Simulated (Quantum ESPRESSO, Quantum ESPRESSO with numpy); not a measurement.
## What limits the mobility in KBr

Estimate the carrier mobilities of KBr from masses, dielectric constants, phonons and deformation potentials. The cell was relaxed beforehand at this level; its volume lies 11.4 % under that of the starting entry.

Calculated with Quantum ESPRESSO 7.5; DFT LDA, scalar-relativistic, plane waves, GBRV ultrasoft pseudopotentials.

Most raw output is cut from this account.

### 1. The starting structure

Symmetry: Fm-3m, No. 225, cubic system. The conventional cell has a = 6.340 Å, b = 6.340 Å, c = 6.340 Å, α = 90.00°, β = 90.00°, γ = 90.00°. Nearest to K lie 6 Br at 3.17 Å. Nearest to Br lie 6 K at 3.17 Å. Farther neighbours and most contacts between anions are not listed.

### 2. Ground state

The self-consistent density of the unstrained cell, on which its band runs build.

scf.in reads:

```
&CONTROL
  calculation = 'scf'
  prefix      = 'x'
  outdir      = './tmp'
  pseudo_dir  = './pseudo'
  tprnfor     = .true.
  tstress     = .true.
/
&SYSTEM
  ibrav       = 0
  nat         = 2
  ntyp        = 2
  ecutwfc     = 40.0
  ecutrho     = 240.0
  occupations = 'fixed'
  nbnd        = 10
/
&ELECTRONS
  conv_thr         = 1.0d-12
  mixing_beta      = 0.7
  electron_maxstep = 100
/
ATOMIC_SPECIES
 K      39.0983  K.upf
 Br     79.9040  Br.upf
CELL_PARAMETERS angstrom
     0.000000000    3.169916673    3.169916673
     3.169916673    0.000000000    3.169916673
     3.169916673    3.169916673    0.000000000
ATOMIC_POSITIONS crystal
 K      0.000000000   0.000000000   0.000000000
 Br     0.500000000   0.500000000   0.500000000
K_POINTS automatic
 6 6 6 0 0 0
```

Command:

```console
OMP_NUM_THREADS=1 mpirun -n 4 pw.x -nk 4 -in scf.in > scf.out
```

The job ended after 5 s (4 MPI ranks of Arm Neoverse V1, shared host; peak memory 0.08 GiB).

This step gave:

```yaml
free_energy: -1412.0051 eV
energy_per_atom: -706.0026 eV
volume_per_atom: 31.85 Å³
pressure: -0.3540 GPa
gap_on_the_ground_state_mesh: 4.363 eV
```

At this level the gap is 4.36 eV on the k-mesh of the self-consistent run, which can miss the band edges.

### 3. Effective masses

The curvature is taken from levels at small steps around each extremum, in 13 directions and at two step lengths.

bands.in reads:

```
&CONTROL
  verbosity = 'high'
  calculation = 'bands'
  prefix      = 'x'
  outdir      = './tmp'
  pseudo_dir  = './pseudo'
/
&SYSTEM
  nbnd = 16
  ibrav       = 0
  nat         = 2
  ntyp        = 2
  ecutwfc     = 40.0
  ecutrho     = 240.0
  occupations = 'fixed'
/
&ELECTRONS
  diago_full_acc = .true.
  diago_thr_init = 1.0d-9
  conv_thr         = 1.0d-12
  mixing_beta      = 0.7
  electron_maxstep = 100
/
ATOMIC_SPECIES
 K      39.0983  K.upf
 Br     79.9040  Br.upf
CELL_PARAMETERS angstrom
     0.000000000    3.169916673    3.169916673
     3.169916673    0.000000000    3.169916673
     3.169916673    3.169916673    0.000000000
ATOMIC_POSITIONS crystal
 K      0.000000000   0.000000000   0.000000000
 Br     0.500000000   0.500000000   0.500000000
K_POINTS crystal
 106
   0.000000000  0.000000000  0.000000000 1
   0.000000000  0.004036063  0.004036063 1
   0.004036063  0.000000000  0.004036063 1
   0.004036063  0.004036063  0.000000000 1
   0.002853928  0.002853928  0.005707855 1
  -0.002853928  0.002853928  0.000000000 1
   0.002853928  0.005707855  0.002853928 1
  -0.002853928  0.000000000  0.002853928 1
      [... 98 more points cut here ...]
```

Command:

```console
OMP_NUM_THREADS=1 mpirun -n 4 pw.x -nk 4 -in bands.in > bands.out
```

Run time: 20 s. Hardware: 4 MPI ranks; peak memory 0.08 GiB; 81 s of CPU time.

Numbers from this step:

| Property | Result |
| --- | --- |
| gap | 4.363 eV |
| least direct gap at the extrema | 4.363 eV |

Principal masses from central differences at 0.008 and 0.03 1/Å; none where several bands meet, where no mass tensor could be fitted or where the gap at the point is too small for a parabola; 0.04 and 0.08 1/Å away from Γ, extrapolated to zero step, since the plane-wave count jumps with k. Band extrema:

| band | point | k1 | k2 | k3 | valleys in the zone | degeneracy | E - E_VBM (eV) | direct gap there (eV) | m1 (m_e) | m2 (m_e) | m3 (m_e) | DOS mass of one valley (m_e) | conductivity mass (m_e) | non-parabolicity (1/eV) |
| --- | --- | --- | --- | --- | --- | --- | --- | --- | --- | --- | --- | --- | --- | --- |
| conduction | Γ | 0 | 0 | 0 | 1 | 1 | 4.363 | 4.363 | 0.34 | 0.34 | 0.34 | 0.34 | 0.34 | - |
| valence | Γ | 0 | 0 | 0 | 1 | 3 | 0 | 4.363 | - | - | - | - | - | - |

The refined gap is 4.363 eV, within a few meV of the value on the ground-state mesh. The valence top is threefold here, which spin–orbit coupling would split.

### 4. Deformation potentials

Levels of different cells share no zero. Differences between bands need none; single edges are taken against the potential at the nuclei and a deep semicore band.

This step: DFT LDA, scalar-relativistic, plane waves, GBRV ultrasoft pseudopotentials (Quantum ESPRESSO with numpy post-processing).

Numbers from this step:

* bulk modulus: 21.4 GPa
* conduction volume potential: -1.353 eV, from the deepest semicore band
* valence volume potential: 1.673 eV, from the deepest semicore band
* C11: 53.8 GPa
* C12: 4.7 GPa
* C44: 4.9 GPa
* shear deformation potential b: -0.376 eV (Bir-Pikus, valence band at Γ)
* shear deformation potential d: -1.418 eV (Bir-Pikus, valence band at Γ)
* effective acoustic potentials: 1.35, 2.49 eV, electrons and holes, as the scattering model takes them: the volume part, with a shear part where a uniaxial potential or b and d were obtained; below cubic symmetry the r.m.s. over the strain directions that were run, each counted once
* volume deformation potential of the gap: -3.027 eV, dE_gap/dlnV
* pressure coefficient of the gap: 141.1 meV/GPa

Central differences at +-0.01; hydro per unit volume strain; trig: xy = yz = xz; mean over a degenerate set; potential at the nuclei: smooth potential under a Gaussian of 0.2 Å, mean over atoms; neither reference gives absolute potentials. Deformation, by row:

| strain | band | point | kx (Å⁻¹) | ky (Å⁻¹) | kz (Å⁻¹) | dE/d(strain), from the electrostatic potential at the nuclei (eV) | the same from the deepest semicore band (eV) | lowest branch less the mean (eV) | highest branch less the mean (eV) |
| --- | --- | --- | --- | --- | --- | --- | --- | --- | --- |
| hydro | conduction | Γ | 0 | 0 | 0 | -2.163 | -1.353 | - | - |
| hydro | valence | Γ | 0 | 0 | 0 | 0.864 | 1.673 | 0 | 0 |
| zz | conduction | Γ | 0 | 0 | 0 | -2.155 | -1.349 | - | - |
| zz | valence | Γ | 0 | 0 | 0 | 0.865 | 1.671 | -0.752 | 0.376 |
| trig | conduction | Γ | 0 | 0 | 0 | -0.02 | -0.017 | - | - |
| trig | valence | Γ | 0 | 0 | 0 | 0.007 | 0.01 | -4.913 | 2.457 |

One per cent more volume, by uniform scaling, moves the gap of 4.36 eV by -30 meV.

### 5. Zone-centre phonons and dielectric response

Polar scattering is set by the two dielectric constants and the longitudinal optical modes, which linear response at the zone centre gives.

This step: DFT LDA, scalar-relativistic, plane waves, GBRV ultrasoft pseudopotentials (Quantum ESPRESSO 7.5).

ph.in reads:

```
phonons
&INPUTPH
  prefix = 'x'
  outdir = './tmp'
  fildyn = 'g.dyn'
  tr2_ph = 1.0d-16
  epsil  = .true.
/
0.000000000 0.000000000 0.000000000
```

scf.in is that of step 2.

Command:

```console
OMP_NUM_THREADS=1 mpirun -n 4 ph.x -nk 4 -in ph.in > ph.out
```

Wall time 57 s (4 MPI ranks); peak memory 0.31 GiB; 3.8 min of CPU time.

Numbers from this step:

* Γ frequencies: -3.13, -3.13, -3.13, 134.5, 134.5, 134.5 cm⁻¹ (negative: imaginary), no sum rule, no LO-TO term
* Γ symmetry: T_1u G_15 G_4- I, T_1u G_15 G_4- I, T_1u G_15 G_4- I, T_1u G_15 G_4- I, T_1u G_15 G_4- I, T_1u G_15 G_4- I

ε∞:

```
2.78 0.00 0.00
0.00 2.78 0.00
0.00 0.00 2.78
```

Born charge (rows field, columns displacement), before the sum rule (e), principal values of the symmetric part by kind of site:

| atom | atoms with these values | low | middle | high | mean |
| --- | --- | --- | --- | --- | --- |
| K1 | 1 | 1.09 | 1.09 | 1.09 | 1.09 |
| Br2 | 1 | -1.10 | -1.10 | -1.10 | -1.10 |

In full for K1:

```
1.09 0.00 0.00
0.00 1.09 0.00
0.00 0.00 1.09
```

Normalised displacements of the dynamical-matrix file; no sum rule. The modes at Γ (shares of kinetic energy by element, %):

| mode | frequency (cm⁻¹) | symmetry | K % | Br % |
| --- | --- | --- | --- | --- |
| 1 | -3.1 | T_1u G_15 G_4- I | 33 | 67 |
| 2 | -3.1 | T_1u G_15 G_4- I | 33 | 67 |
| 3 | -3.1 | T_1u G_15 G_4- I | 33 | 67 |
| 4 | 134.5 | T_1u G_15 G_4- I | 67 | 33 |
| 5 | 134.5 | T_1u G_15 G_4- I | 67 | 33 |
| 6 | 134.5 | T_1u G_15 G_4- I | 67 | 33 |

Displacements in mode 5 (134.5 cm⁻¹), the largest set to 1:
```
K1   0.38  1.00  0.25
Br2 -0.19 -0.49 -0.12
```

The ε∞ is isotropic, 2.78. Mean Born charge (rows field, columns displacement), before the sum rule: K1 1.09, Br2 -1.10 e.

### 6. dynmat.x

The dynamical matrix is diagonalised with the sum rule, and the modes' dipoles give the ionic part of the static constant.

dynmat.in reads:

```
&INPUT
  fildyn = 'g.dyn'
  asr    = 'simple'
  fileig = 'dynmat.eig'
  lperm  = .true.
/
```

Command:

```console
dynmat.x -in dynmat.in > dynmat.out
```

Run time: 0.45 s. Hardware: 1 thread; peak memory 0.31 GiB.

Numbers from this step:

```yaml
frequencies: 0, 0, 0, 134.5, 134.5, 134.5 cm⁻¹
```

Unit eigenvectors of the mass-weighted matrix after the sum rule; no LO-TO term. Modes at Γ, with each element's share of the kinetic energy:

| mode | frequency (cm⁻¹) | symmetry | K % | Br % |
| --- | --- | --- | --- | --- |
| 1 | 0.0 | T_1u G_15 G_4- I | 33 | 67 |
| 2 | 0.0 | T_1u G_15 G_4- I | 33 | 67 |
| 3 | 0.0 | T_1u G_15 G_4- I | 33 | 67 |
| 4 | 134.5 | T_1u G_15 G_4- I | 67 | 33 |
| 5 | 134.5 | T_1u G_15 G_4- I | 67 | 33 |
| 6 | 134.5 | T_1u G_15 G_4- I | 67 | 33 |

Each mode apart, no LO-TO term. Infrared lines, with heights relative to the strongest:

| position (cm⁻¹) | lines merged | label | IR intensity, relative |
| --- | --- | --- | --- |
| 135 | 3 | T_1u G_15 G_4- I | 100 |

ε₀ (ions relaxed, fixed cell):

```
4.72 0.00 0.00
0.00 4.72 0.00
0.00 0.00 4.72
```

The highest mode in this list at Γ, 134.5 cm⁻¹, has its largest share on K (67 % of the kinetic energy). The strongest infrared line lies at 135 cm⁻¹ (T_1u G_15 G_4- I).

### 7. Zone-centre modes with the field of longitudinal waves

dynmat.in reads:

```
&INPUT
  fildyn = 'g.dyn'
  asr    = 'simple'
  fileig = 'dynmat.eig'
  q(1)   = 1.0
  q(2)   = 0.0
  q(3)   = 0.0
/
```

Command:

```console
dynmat.x -in dynmat.in > dynmat.out
```

Elapsed: 0.45 s, on 1 thread; peak memory 0.31 GiB.

This step gave:

```
frequencies : 0, 0, 0, 134.5, 134.5, 175.3 cm⁻¹
```

### 8. Polaron and mobility models

The masses and dielectric data now enter closed formulas: Feynman's polaron for polar coupling, and, with the potentials and the stiffness, relaxation times for acoustic, polar and impurity scattering.

This step: DFT LDA, scalar-relativistic, plane waves, GBRV ultrasoft pseudopotentials (Quantum ESPRESSO with numpy post-processing).

Parabolic valleys; elastic rates added, polar scattering with in-scattering (Rode's ladder). Electrons at 300 K, model:

| n = N_ionised (cm^-3) | mobility (cm²/Vs) | \|S\| (uV/K) | conductivity (S/cm) | power factor (uW/cm K²) |
| --- | --- | --- | --- | --- |
| 1.00e15 | 55.9 | 951 | 0.00896 | 0.0081 |
| 1.00e16 | 55 | 755 | 0.0881 | 0.0502 |
| 1.00e17 | 51.2 | 564 | 0.821 | 0.261 |
| 1.00e18 | 44.1 | 377 | 7.07 | 1.01 |
| 1.00e19 | 40.4 | 191 | 64.6 | 2.36 |
| 1.00e20 | 37 | 60 | 592 | 2.14 |

Isotropic Froehlich model, one effective LO mode; binding, v, w, mass and radius near 0 K, while the mobility takes v and w at 300 K. Polarons, by row:

| carrier | Froehlich alpha | alpha hw (meV) | Feynman binding energy (meV) | v | w | model mass v²/w² (band masses) | radius (Å) | Hellwarth mobility at 300 K (cm²/Vs) |
| --- | --- | --- | --- | --- | --- | --- | --- | --- |
| electron | 2.16 | 46.9 | 48.6 | 3.22 | 2.64 | 1.49 | 38.3 | 36.4 |
| hole | 5.42 | 118 | 130 | 4.27 | 1.97 | 4.68 | 8.55 | 1.02 |

300 K, model. The mobility, electron, mobility by carriers:

| carriers (cm^-3) | mobility, electron, mobility (cm²/Vs) |
| --- | --- |
| 1.0e15 | 55.9 |
| 1.0e16 | 55 |
| 1.0e17 | 51.2 |
| 1.0e18 | 44.1 |
| 1.0e19 | 40.4 |
| 1.0e20 | 37 |

Models at n = N_ionised = 1e16 cm^-3; no intervalley or optical deformation scattering. Table of electron mobility by temperature; values in cm²/Vs:

| temperature (K) | Hellwarth polaron | acoustic | polar optical | impurity | total |
| --- | --- | --- | --- | --- | --- |
| 100 | 122 | 98300 | 410 | 2840 | 290 |
| 150 | 66 | 53600 | 148 | 4400 | 130 |
| 200 | 49.1 | 34800 | 89.8 | 6090 | 84.4 |
| 300 | 36.4 | 18900 | 56.3 | 9820 | 55 |
| 400 | 30.8 | 12300 | 45 | 13900 | 44.4 |
| 500 | 27.5 | 8810 | 39.1 | 18300 | 38.7 |
| 700 | 23.5 | 5320 | 32.5 | 27800 | 32.2 |

Models at n = N_ionised = 1e16 cm^-3; no intervalley or optical deformation scattering. The hole mobility, Hellwarth polaron by temperature:

| temperature (K) | hole mobility, Hellwarth polaron (cm²/Vs) |
| --- | --- |
| 100 | 2.8 |
| 150 | 1.52 |
| 200 | 1.2 |
| 300 | 1.02 |
| 400 | 0.96 |
| 500 | 0.924 |
| 700 | 0.872 |

Formulas: α = (e²/4πε₀ħ)(1/ε∞ − 1/ε₀)√(m/2ħω) with the density-of-states mass of one valley; Feynman's variational v and w at temperature (Ōsaka), with Hellwarth's mobility on the conductivity mass; acoustic rate ∝ D² kT g(E)/C; Brooks–Herring impurities; elastic rates added at each energy, and the polar term solved with its in-scattering on Rode's ladder of energies E ± ħω; hydrogenic level 13.6 eV · m/ε₀² on the conductivity mass. The relaxation-time rows were computed again from the same inputs, since a first pass had left out the in-scattering and read low.

The models took:

| Quantity | Value |
| --- | --- |
| masses from | DFT LDA, scalar-relativistic, plane waves, GBRV ultrasoft pseudopotentials  |
| coupling from | DFT LDA, scalar-relativistic, plane waves, GBRV ultrasoft pseudopotentials  |
| ε∞ | 2.779  |
| ε static | 4.718  |
| LO energy | 21.73 meV, effective (Hellwarth-Biaggio B) |
| longitudinal modulus | 38.1 GPa |
| potential reference | deepest semicore band  |
| electron DOS mass | 0.34 m_e, one valley and band |
| electron conductivity mass | 0.34 m_e |
| electron valleys or bands | 1  |
| electron deformation potential | 1.35 eV (0.5 at least) |
| hole DOS mass | 2.14 m_e, one valley and band |
| hole conductivity mass | 2.32 m_e |
| hole valleys or bands | 3  |

### 9. Outcome

```yaml
electron_polaron: α = 2.16, binding 48.6 meV, Hellwarth mobility (polar modes) 36.4 cm²/Vs at 300 K
hole_polaron: α = 5.42, binding 130 meV, Hellwarth mobility (polar modes) 1.02 cm²/Vs at 300 K
electron_mobility_model_300_k_1e17_cm_minus3: 51.2 cm²/Vs
```

The relaxation-time mobilities include in-scattering, computed again from the inputs after a first pass without it. Both carriers couple with intermediate strength, and form large polarons of raised mass. No relaxation-time mobility is given for the hole: its polar coupling is too strong for a scattering picture. The continuum model cannot tell whether a carrier traps itself on a few atoms, as holes do in many halides and oxides. Two models stand side by side: the polaron model dresses the carrier and counts polar modes alone, while the relaxation-time model keeps the bare mass and adds acoustic and impurity scattering, so their mobilities need not agree. Hellwarth's formula also reads low where kT is well under the phonon energy, by about 3kT/2ħω. For electrons at 300 K and 1e16 cm⁻³ the polar optical scattering limits the model's mobility. These are closed-form models on parabolic, isotropic bands, good for trends. They leave out intervalley, optical deformation and piezoelectric scattering, so where polar coupling is weak the mobilities can be several times too high, for holes up to ten times. Semilocal functionals usually give gaps that are too small, and light masses that are too light along with them. Spin–orbit coupling is left out, which can shift and split bands of the heavier elements.

[Launcher and loader lines and one remark on files are left out of these logs.]

[Logs are printed without paths, hosts, clocks, repeated set-up lines and the standing remarks that a program may print on its own settings, such as how far it seeks lower states.]

[Hosts, paths, dates, database ids (printed as entryN), source tags and the programs' standing remarks are cut or masked in the printed files.]
